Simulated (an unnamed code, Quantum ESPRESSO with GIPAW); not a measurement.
**13C and 1H NMR of CH2NO, calculated**

What would the 13C NMR spectrum of CH2NO look like, and which site gives which line?

Method: DFT, PBEsol, plane-wave PAW (pslibrary 1.0.0 recipes), scalar-relativistic, GIPAW; a patched development version of the program, in Quantum ESPRESSO with GIPAW 8.0dev (patched build).

### Step 1. Starting point

It takes space group P2_1/c (No. 14, monoclinic). Conventional cell: a = 3.493 Å, b = 6.195 Å, c = 8.952 Å, α = 90.00°, β = 112.19°, γ = 90.00°. Nearest to O lie 1 C at 1.25 Å. N has 1 H at 1.06 Å and 1 C at 1.34 Å and 1 N at 1.37 Å nearest. Nearest to C lie 1 H at 1.11 Å and 1 O at 1.25 Å and 1 N at 1.34 Å. Nearest to H lie 1 C at 1.11 Å. Nearest to H lie 1 N at 1.06 Å. Farther neighbours and most contacts between anions are not listed.

The cell is an entry of the Crystallography Open Database; it need not be the form that is stable at ambient conditions.

This structure had its atoms relaxed beforehand (DFT, PBEsol, plane-wave PAW (pslibrary 1.0.0 recipes), Quantum ESPRESSO with GIPAW), starting from the database entry, since shieldings follow bond lengths closely.

### Step 2. Ground state

The shielding is a linear response of the occupied states, which this run provides. It is converged far beyond what an energy needs, since the response uses the wavefunctions themselves. No empty states are asked for: the response is solved without them. The mesh has a spacing of 0.38 Å⁻¹ at most. The PAW files were made with ld1.x from the pslibrary 1.0.0 recipes, with GIPAW reconstruction switched on.

File scf.in:

```
&control
  calculation = 'scf'
  prefix = 'x'
  outdir = './tmp/'
  pseudo_dir = './'
/
&system
  ibrav = 0
  nat = 20
  ntyp = 4
  ecutwfc = 55
  ecutrho = 340
  nbnd = 34
/
&electrons
  conv_thr = 1.0d-10
  mixing_beta = 0.7
  electron_maxstep = 100
/
ATOMIC_SPECIES
  O 15.999 O.pbesol-n-kjpaw_psl.1.0.0-gipaw.UPF
  N 14.007 N.pbesol-n-kjpaw_psl.1.0.0-gipaw.UPF
  C 12.011 C.pbesol-n-kjpaw_psl.1.0.0-gipaw.UPF
  H 1.008 H.pbesol-kjpaw_psl.1.0.0-gipaw.UPF
CELL_PARAMETERS angstrom
  3.49270000 0.00000000 0.00000000
  0.00000000 6.19460000 0.00000000
  -3.38098407 0.00000000 8.28898369
ATOMIC_POSITIONS crystal
  O 0.39791579 0.65588332 0.76050310
  O 0.60208421 0.15588332 0.73949690
  O 0.60208421 0.34411668 0.23949690
  O 0.39791579 0.84411668 0.26050310
  N 0.93708698 0.60453225 0.50277621
  N 0.06291302 0.10453225 0.99722379
  N 0.06291302 0.39546775 0.49722379
  N 0.93708698 0.89546775 0.00277621
  C 0.11510715 0.72301612 0.63578327
  C 0.88489285 0.22301612 0.86421673
  C 0.88489285 0.27698388 0.36421673
  C 0.11510715 0.77698388 0.13578327
  H 0.98582344 0.88803927 0.62474210
  H 0.01417656 0.38803927 0.87525790
  H 0.01417656 0.11196073 0.37525790
  H 0.98582344 0.61196073 0.12474210
  H 0.70583522 0.67116908 0.39798859
  H 0.29416478 0.17116908 0.10201141
  H 0.29416478 0.32883092 0.60201141
  H 0.70583522 0.82883092 0.89798859
K_POINTS automatic
  6 3 2 0 0 0
```

Launch:

```bash
$ mpirun -np 4 pw.x -nk 4 -in scf.in > scf.out
```

The program printed:

```text
[...]
as large as its charge; the limit is 4.5
     Functions over the limit replaced by smooth ones with the moment of the charge, as mend_augmentation asks: 2
     This moves results (see INPUT_PW). Waves and levels in the save fit builds from 8.0dev_s219 on
     using ibrav=0 with symmetry is DISCOURAGED, use correct ibrav instead

     bravais-lattice index     =            0
     lattice parameter (alat)  =       6.6002  a.u.
     unit-cell volume          =    1210.2426 (a.u.)^3
     number of atoms/cell      =           20
     number of atomic types    =            4
     number of electrons       =        68.00
     number of Kohn-Sham states=           34
     kinetic-energy cutoff     =      55.0000  Ry
     charge density cutoff     =     340.0000  Ry
     scf convergence threshold =      1.0E-10
     mixing beta               =       0.7000
     number of iterations used =            8  plain     mixing
     Exchange-correlation= SLA-PW-PSX-PSC
                           (   1   4  10   8   0   0   0)
[...]
O                 6.00    15.99900     O ( 1.00)
     N                 5.00    14.00700     N ( 1.00)
     C                 4.00    12.01100     C ( 1.00)
     H                 1.00     1.00800     H ( 1.00)

      4 Sym. Ops., with inversion, found ( 2 have fractional translation)
[...]
number of k points=    16
[...]
Dense  grid:   128177 G-vectors     FFT dimensions: (  40,  72, 100)

     Smooth grid:    66677 G-vectors     FFT dimensions: (  32,  60,  80)

     Check: negative core charge=   -0.000008

     Initial potential from superposition of free atoms

     starting charge      67.9997, renormalised to      68.0000
     Starting wfcs are   56 randomized atomic wfcs

     Self-consistent Calculation

     iteration #  1     ecut=    55.00 Ry     beta= 0.70
     Davidson diagonalization with overlap
     ethr =  1.00E-02,  avg # of iterations =  2.0

     total energy              =    -356.77717873 Ry
     estimated scf accuracy    <       1.75739513 Ry

     iteration #  2     ecut=    55.00 Ry     beta= 0.70
     Davidson diagonalization with overlap
     ethr =  2.58E-03,  avg # of iterations =  6.6

     total energy              =    -357.29585305 Ry
     estimated scf accuracy    <       1.50780867 Ry

     iteration #  3     ecut=    55.00 Ry     beta= 0.70
     Davidson diagonalization with overlap
     ethr =  2.22E-03,  avg # of iterations =  2.0

     total energy              =    -357.21908490 Ry
     estimated scf accuracy    <       0.28346235 Ry

[...]
total energy              =    -357.61705768 Ry
[...]
iteration # 35     ecut=    55.00 Ry     beta= 0.70
     Davidson diagonalization with overlap
     ethr =  2.43E-13,  avg # of iterations =  4.1

     total energy              =    -357.61705768 Ry
     estimated scf accuracy    <          1.7E-10 Ry

     iteration # 36     ecut=    55.00 Ry     beta= 0.70
     Davidson diagonalization with overlap
     ethr =  2.43E-13,  avg # of iterations =  6.1

     End of self-consistent calculation
     [one-electron energies left out]

!    total energy              =    -357.61705768 Ry
     total all-electron energy =     -1349.439414 Ry
     estimated scf accuracy    <          2.8E-11 Ry

     The total energy is the sum of the following terms:
     one-electron contribution =    -162.51311828 Ry
     hartree contribution      =     109.65041870 Ry
     xc contribution           =     -75.82406471 Ry
     ewald contribution        =    -138.16708334 Ry
     one-center paw contrib.   =     -90.76321005 Ry

     convergence has been achieved in  36 iterations
[...]
JOB DONE.
```

Wall time 89 s (4 MPI ranks of Arm Neoverse V2, shared host); peak memory 0.71 GiB.

It converged in 36 cycles to an estimated accuracy of 3e-11 Ry, on 16 irreducible k-points.

### Step 3. Magnetic response

A uniform field breaks periodicity, so gipaw.x applies it as a wave of small q and takes the limit. It solves for the first-order states, builds the induced current and gets the field at each nucleus by Biot–Savart; the PAW spheres add what the smooth waves miss near the nuclei. pawproj makes the reconstruction use the PAW data sets' own projectors.

File nmr.in:

```
&inputgipaw
  job = 'nmr'
  prefix = 'x'
  tmp_dir = './tmp/'
  restart_mode = 'from_scratch'
  verbosity = 'low'
  q_gipaw = 0.01
  spline_ps = .true.
  conv_threshold = 1.0d-11
  use_nmr_macroscopic_shape = .false.
  pawproj(1) = .true.
  pawproj(2) = .true.
  pawproj(3) = .true.
  pawproj(4) = .true.
/
```

Launch:

```bash
$ mpirun -np 4 gipaw.x -in nmr.in > nmr.out
```

The program printed:

```text
[banner, memory and clock lines left out]
[a note of our patched build left out]

     Parallelizing q-star over 1 images

     IMPORTANT: XC functional enforced from input :
     Exchange-correlation= PBESOL
                           (   1   4  10   8   0   0   0)
     Any further DFT definition will be discarded
     Please, verify this is what you really want

     In N.pbesol-n-kjpaw_psl.1.0.0-gipaw.UPF the largest augmentation function (projectors 1 and 4, L = 1) is 9.4 times
     as large as its charge; the limit is 4.5
     Functions over the limit replaced by smooth ones with the moment of the charge, as in the saved run: 2

     Check: negative core charge=   -0.000008
[...]
projs nearly linearly dependent: l=0  n1,n2= 1, 2  s=  0.99970544
[...]
alpha_pv=     43.4437 eV

     spline_ps is .false., expect some extrapolation errors

     q-space interpolation up to    66.00 Rydberg

     GIPAW job: nmr
     NMR macroscopic correction: no
[...]
Computing the magnetic susceptibility     isolve=0    ethr=  0.1000E-10
     Starting from scratch
     k-point #    1 of    16      pool #  1    cpu time:       0.8
[...]
End of magnetic susceptibility calculation

     f-sum rule (1st term):
           -64.9793          0.0000         -0.0369
             0.0000        -64.9731          0.0000
            -0.0353          0.0000        -65.0209

     f-sum rule (2nd term):
            -1.2127          0.0000          0.0368
             0.0000         -1.2191          0.0000
             0.0352          0.0000         -1.1713

     f-sum rule (should be   -66.1891):
           -66.1920          0.0000         -0.0001
             0.0000        -66.1922          0.0000
            -0.0001          0.0000        -66.1922

[... susceptibilities left out ...]
     Contributions to the NMR chemical shifts: -------------------------------

     Macroscopic shape contribution in ppm:                    0.00
             0.0000          0.0000          0.0000
             0.0000          0.0000          0.0000
             0.0000          0.0000          0.0000

     Core contribution in ppm:

     Atom  1  O   pos: ( -0.338262  1.163265  1.804849)  core sigma:         270.50
     Atom  2  O   pos: ( -0.113759  0.276472  1.754997)  core sigma:         270.50
     Atom  3  O   pos: (  0.370248  0.610320  0.568381)  core sigma:         270.50
     Atom  4  O   pos: (  0.145745  1.497113  0.618234)  core sigma:         270.50
     Atom  5  N   pos: (  0.450392  1.072189  1.193204)  core sigma:         235.22
     Atom  6  N   pos: ( -0.902414  0.185397  2.366642)  core sigma:         235.22
     Atom  7  N   pos: ( -0.418407  0.701396  1.180027)  core sigma:         235.22
     Atom  8  N   pos: (  0.934400  1.588188  0.006589)  core sigma:         235.22
     Atom  9  C   pos: ( -0.500340  1.282330  1.508861)  core sigma:         199.99
     Atom 10  C   pos: (  0.048319  0.395538  2.050986)  core sigma:         199.99
     Atom 11  C   pos: (  0.532326  0.491254  0.864370)  core sigma:         199.99
     Atom 12  C   pos: ( -0.016333  1.378047  0.322245)  core sigma:         199.99
     Atom 13  H   pos: (  0.381064  1.575013  1.482657)  core sigma:           0.00
     Atom 14  H   pos: ( -0.833086  0.688221  2.077189)  core sigma:           0.00
     Atom 15  H   pos: ( -0.349079  0.198572  0.890574)  core sigma:           0.00
     Atom 16  H   pos: (  0.865071  1.085364  0.296042)  core sigma:           0.00
     Atom 17  H   pos: (  0.320577  1.190375  0.944519)  core sigma:           0.00
     Atom 18  H   pos: (  0.195416  0.303583  0.242097)  core sigma:           0.00
     Atom 19  H   pos: ( -0.288591  0.583210  1.428712)  core sigma:           0.00
     Atom 20  H   pos: ( -0.163431  1.470002  2.131134)  core sigma:           0.00

     Bare contribution in ppm:

     Atom  1  O   pos: ( -0.338262  1.163265  1.804849)  bare sigma:          -8.72
[...]
Atom  2  O   pos: ( -0.113759  0.276472  1.754997)  bare sigma:          -8.72
[...]
Atom  3  O   pos: (  0.370248  0.610320  0.568381)  bare sigma:          -8.72
[...]
Atom  4  O   pos: (  0.145745  1.497113  0.618234)  bare sigma:          -8.72
[...]
Atom  5  N   pos: (  0.450392  1.072189  1.193204)  bare sigma:         -18.76
[...]
Atom  6  N   pos: ( -0.902414  0.185397  2.366642)  bare sigma:         -18.76
[...]
Atom  7  N   pos: ( -0.418407  0.701396  1.180027)  bare sigma:         -18.76
[...]
Atom  8  N   pos: (  0.934400  1.588188  0.006589)  bare sigma:         -18.76
[...]
Atom  9  C   pos: ( -0.500340  1.282330  1.508861)  bare sigma:         -75.96
[...]
Atom 10  C   pos: (  0.048319  0.395538  2.050986)  bare sigma:         -75.96
[...]
Atom 11  C   pos: (  0.532326  0.491254  0.864370)  bare sigma:         -75.96
[...]
Atom 12  C   pos: ( -0.016333  1.378047  0.322245)  bare sigma:         -75.96
[...]
Atom 13  H   pos: (  0.381064  1.575013  1.482657)  bare sigma:          15.31
[...]
Atom 15  H   pos: ( -0.349079  0.198572  0.890574)  para_oo sigma:           0.00
[...]
Atom 16  H   pos: (  0.865071  1.085364  0.296042)  para_oo sigma:           0.00
[...]
Atom 17  H   pos: (  0.320577  1.190375  0.944519)  para_oo sigma:           0.00
[...]
Atom 18  H   pos: (  0.195416  0.303583  0.242097)  para_oo sigma:           0.00
[...]
Atom 19  H   pos: ( -0.288591  0.583210  1.428712)  para_oo sigma:           0.00
[...]
Atom 20  H   pos: ( -0.163431  1.470002  2.131134)  para_oo sigma:           0.00
[...]
Paramagnetic US L_R Q_R contribution in ppm:

     Atom  1  O   pos: ( -0.338262  1.163265  1.804849)  para_lq sigma:        -218.40
[...]
Atom  2  O   pos: ( -0.113759  0.276472  1.754997)  para_lq sigma:        -218.40
[...]
Atom  3  O   pos: (  0.370248  0.610320  0.568381)  para_lq sigma:        -218.40
[...]
Atom  4  O   pos: (  0.145745  1.497113  0.618234)  para_lq sigma:        -218.40
[...]
Atom  5  N   pos: (  0.450392  1.072189  1.193204)  para_lq sigma:         -54.08
[...]
Atom  6  N   pos: ( -0.902414  0.185397  2.366642)  para_lq sigma:         -54.08
[...]
Atom  7  N   pos: ( -0.418407  0.701396  1.180027)  para_lq sigma:         -54.08
[...]
Atom  8  N   pos: (  0.934400  1.588188  0.006589)  para_lq sigma:         -54.08
[...]
Atom  9  C   pos: ( -0.500340  1.282330  1.508861)  para_lq sigma:         -28.07
[...]
Atom 10  C   pos: (  0.048319  0.395538  2.050986)  para_lq sigma:         -28.07
[...]
Atom 11  C   pos: (  0.532326  0.491254  0.864370)  para_lq sigma:         -28.07
[...]
Atom 12  C   pos: ( -0.016333  1.378047  0.322245)  para_lq sigma:         -28.07
[...]
Atom 13  H   pos: (  0.381064  1.575013  1.482657)  para_lq sigma:           0.00
[...]
Atom 14  H   pos: ( -0.833086  0.688221  2.077189)  para_lq sigma:           0.00
[...]
Atom 15  H   pos: ( -0.349079  0.198572  0.890574)  para_lq sigma:           0.00
[...]
Atom 16  H   pos: (  0.865071  1.085364  0.296042)  para_lq sigma:           0.00
[...]
Atom 17  H   pos: (  0.320577  1.190375  0.944519)  para_lq sigma:           0.00
[...]
Atom 18  H   pos: (  0.195416  0.303583  0.242097)  para_lq sigma:           0.00
[...]
Atom 19  H   pos: ( -0.288591  0.583210  1.428712)  para_lq sigma:           0.00
[...]
Atom 20  H   pos: ( -0.163431  1.470002  2.131134)  para_lq sigma:           0.00
[...]
Total NMR chemical shifts in ppm: ---------------------------------------
     (adopting the Simpson convention for anisotropy and asymmetry)-----------

     Atom  1  O   pos: ( -0.338262  1.163265  1.804849)  Total sigma:         -18.20
           204.3574        143.9621       -169.2720
           118.2285        -81.0232        -59.4261
          -190.9686        -23.7229       -177.9337

     O       1    anisotropy:    511.06    eta:    0.3615
[...]
Atom  2  O   pos: ( -0.113759  0.276472  1.754997)  Total sigma:         -18.20
[... its tensor is left out ...]
     Atom  3  O   pos: (  0.370248  0.610320  0.568381)  Total sigma:         -18.20
[... its tensor is left out ...]
     Atom  4  O   pos: (  0.145745  1.497113  0.618234)  Total sigma:         -18.20
[... its tensor is left out ...]
     Atom  5  N   pos: (  0.450392  1.072189  1.193204)  Total sigma:          61.70
           101.9005         64.0673        -65.3698
            50.0518         51.8785         39.4105
           -75.2222         82.1993         31.3163

     N       5    anisotropy:   -194.90    eta:    0.3610
[...]
Atom  6  N   pos: ( -0.902414  0.185397  2.366642)  Total sigma:          61.70
[... its tensor is left out ...]
     Atom  7  N   pos: ( -0.418407  0.701396  1.180027)  Total sigma:          61.70
[... its tensor is left out ...]
     Atom  8  N   pos: (  0.934400  1.588188  0.006589)  Total sigma:          61.70
[... its tensor is left out ...]
     Atom  9  C   pos: ( -0.500340  1.282330  1.508861)  Total sigma:           9.14
            67.1514         31.7787        -20.4555
            42.4632        -52.9650        -25.2173
           -12.1561        -44.1625         13.2419

     C       9    anisotropy:   -124.15    eta:    0.8810
[...]
Atom 10  C   pos: (  0.048319  0.395538  2.050986)  Total sigma:           9.14
[... its tensor is left out ...]
     Atom 11  C   pos: (  0.532326  0.491254  0.864370)  Total sigma:           9.14
[... its tensor is left out ...]
     Atom 12  C   pos: ( -0.016333  1.378047  0.322245)  Total sigma:           9.14
[... its tensor is left out ...]
     Atom 13  H   pos: (  0.381064  1.575013  1.482657)  Total sigma:          16.39
            13.8180         -2.3322          1.2598
            -1.0373         18.1340          1.6625
             2.7920         -1.9718         17.2251

     H      13    anisotropy:     -5.86    eta:    0.4305
[...]
Atom 14  H   pos: ( -0.833086  0.688221  2.077189)  Total sigma:          16.39
[... its tensor is left out ...]
     Atom 15  H   pos: ( -0.349079  0.198572  0.890574)  Total sigma:          16.39
[... its tensor is left out ...]
     Atom 16  H   pos: (  0.865071  1.085364  0.296042)  Total sigma:          16.39
[... its tensor is left out ...]
     Atom 17  H   pos: (  0.320577  1.190375  0.944519)  Total sigma:           9.32
             3.4178         -2.3299          8.0521
            -4.1073          9.4215         -6.7531
             5.6500         -2.2322         15.1116

     H      17    anisotropy:     17.31    eta:    0.5942
[...]
Atom 18  H   pos: (  0.195416  0.303583  0.242097)  Total sigma:           9.32
[... its tensor is left out ...]
     Atom 19  H   pos: ( -0.288591  0.583210  1.428712)  Total sigma:           9.32
[... its tensor is left out ...]
     Atom 20  H   pos: ( -0.163431  1.470002  2.131134)  Total sigma:           9.32
[... its tensor is left out ...]
```

Elapsed: 10 min, on 4 MPI ranks; peak memory 0.47 GiB.

The f-sum rule is met to 0.0031 of 66.2 (0.005 %). Converged shieldings require that this miss be small, but a small miss does not prove them. This build smooths some augmentation functions of the files as it reads them, which, it says, moves results; by how much was not measured here.

From the symmetric part of each tensor, with principal values σ11 ≤ σ22 ≤ σ33: σ_iso is their mean, the span is σ33 − σ11 and the skew 3(σ_iso − σ22)/span. (gipaw.x prints an anisotropy in another convention.)

| site | atom no. | atoms in cell | σ_iso (ppm) | span (ppm) | skew |
| --- | --- | --- | --- | --- | --- |
| O | 1 | 4 | -18.2 | 572.6 | 0.57 |
| N | 5 | 4 | 61.7 | 218.4 | -0.57 |
| C | 9 | 4 | 9.1 | 160.6 | -0.09 |
| H(1) | 13 | 4 | 16.39 | 6.70 | -0.50 |
| H(2) | 17 | 4 | 9.32 | 20.74 | 0.34 |

The macroscopic shape term is switched off. For a spherical sample the valence susceptibility of this run would add about 6 ppm to every site, a rough estimate, since the susceptibility converges slowly and lacks part of the PAW terms. Differences within the crystal don't depend on it, but shieldings of different compounds can't be compared to better than a few ppm without it.

In this run the largest span is that of O (site symmetry 1), with principal values -250.1, -127.0 and 322.5 ppm.

How the isotropic values are made up (ppm). The core part is that of the free atom's core; bare is the current of the smooth valence states; the last two are what the PAW spheres add to the diamagnetic and the paramagnetic current:

| site | core | bare | reconstruction, dia | reconstruction, para |
| --- | --- | --- | --- | --- |
| O | 270.5 | -8.7 | 17.6 | -297.5 |
| N | 235.2 | -18.8 | 7.2 | -162.0 |
| C | 200.0 | -76.0 | 4.6 | -119.4 |
| H(1) | 0.0 | 15.3 | 1.1 | 0.0 |
| H(2) | 0.0 | 8.4 | 0.9 | 0.0 |

[end of part 1 of 2]

[Banner, clock, file and message-heading lines were taken out of the pw.x and gipaw.x logs.]

[Logs are printed without paths, hosts, clocks, repeated set-up lines and the standing remarks that a program may print on its own settings, such as how far it seeks lower states.]

[Hosts, paths, dates, database ids (printed as entryN), source tags and the programs' standing remarks are cut or masked in the printed files.]

[Where no reference line passes its bar on scatter, no shift is given, so a measured shift of this compound may stand uncompared.]
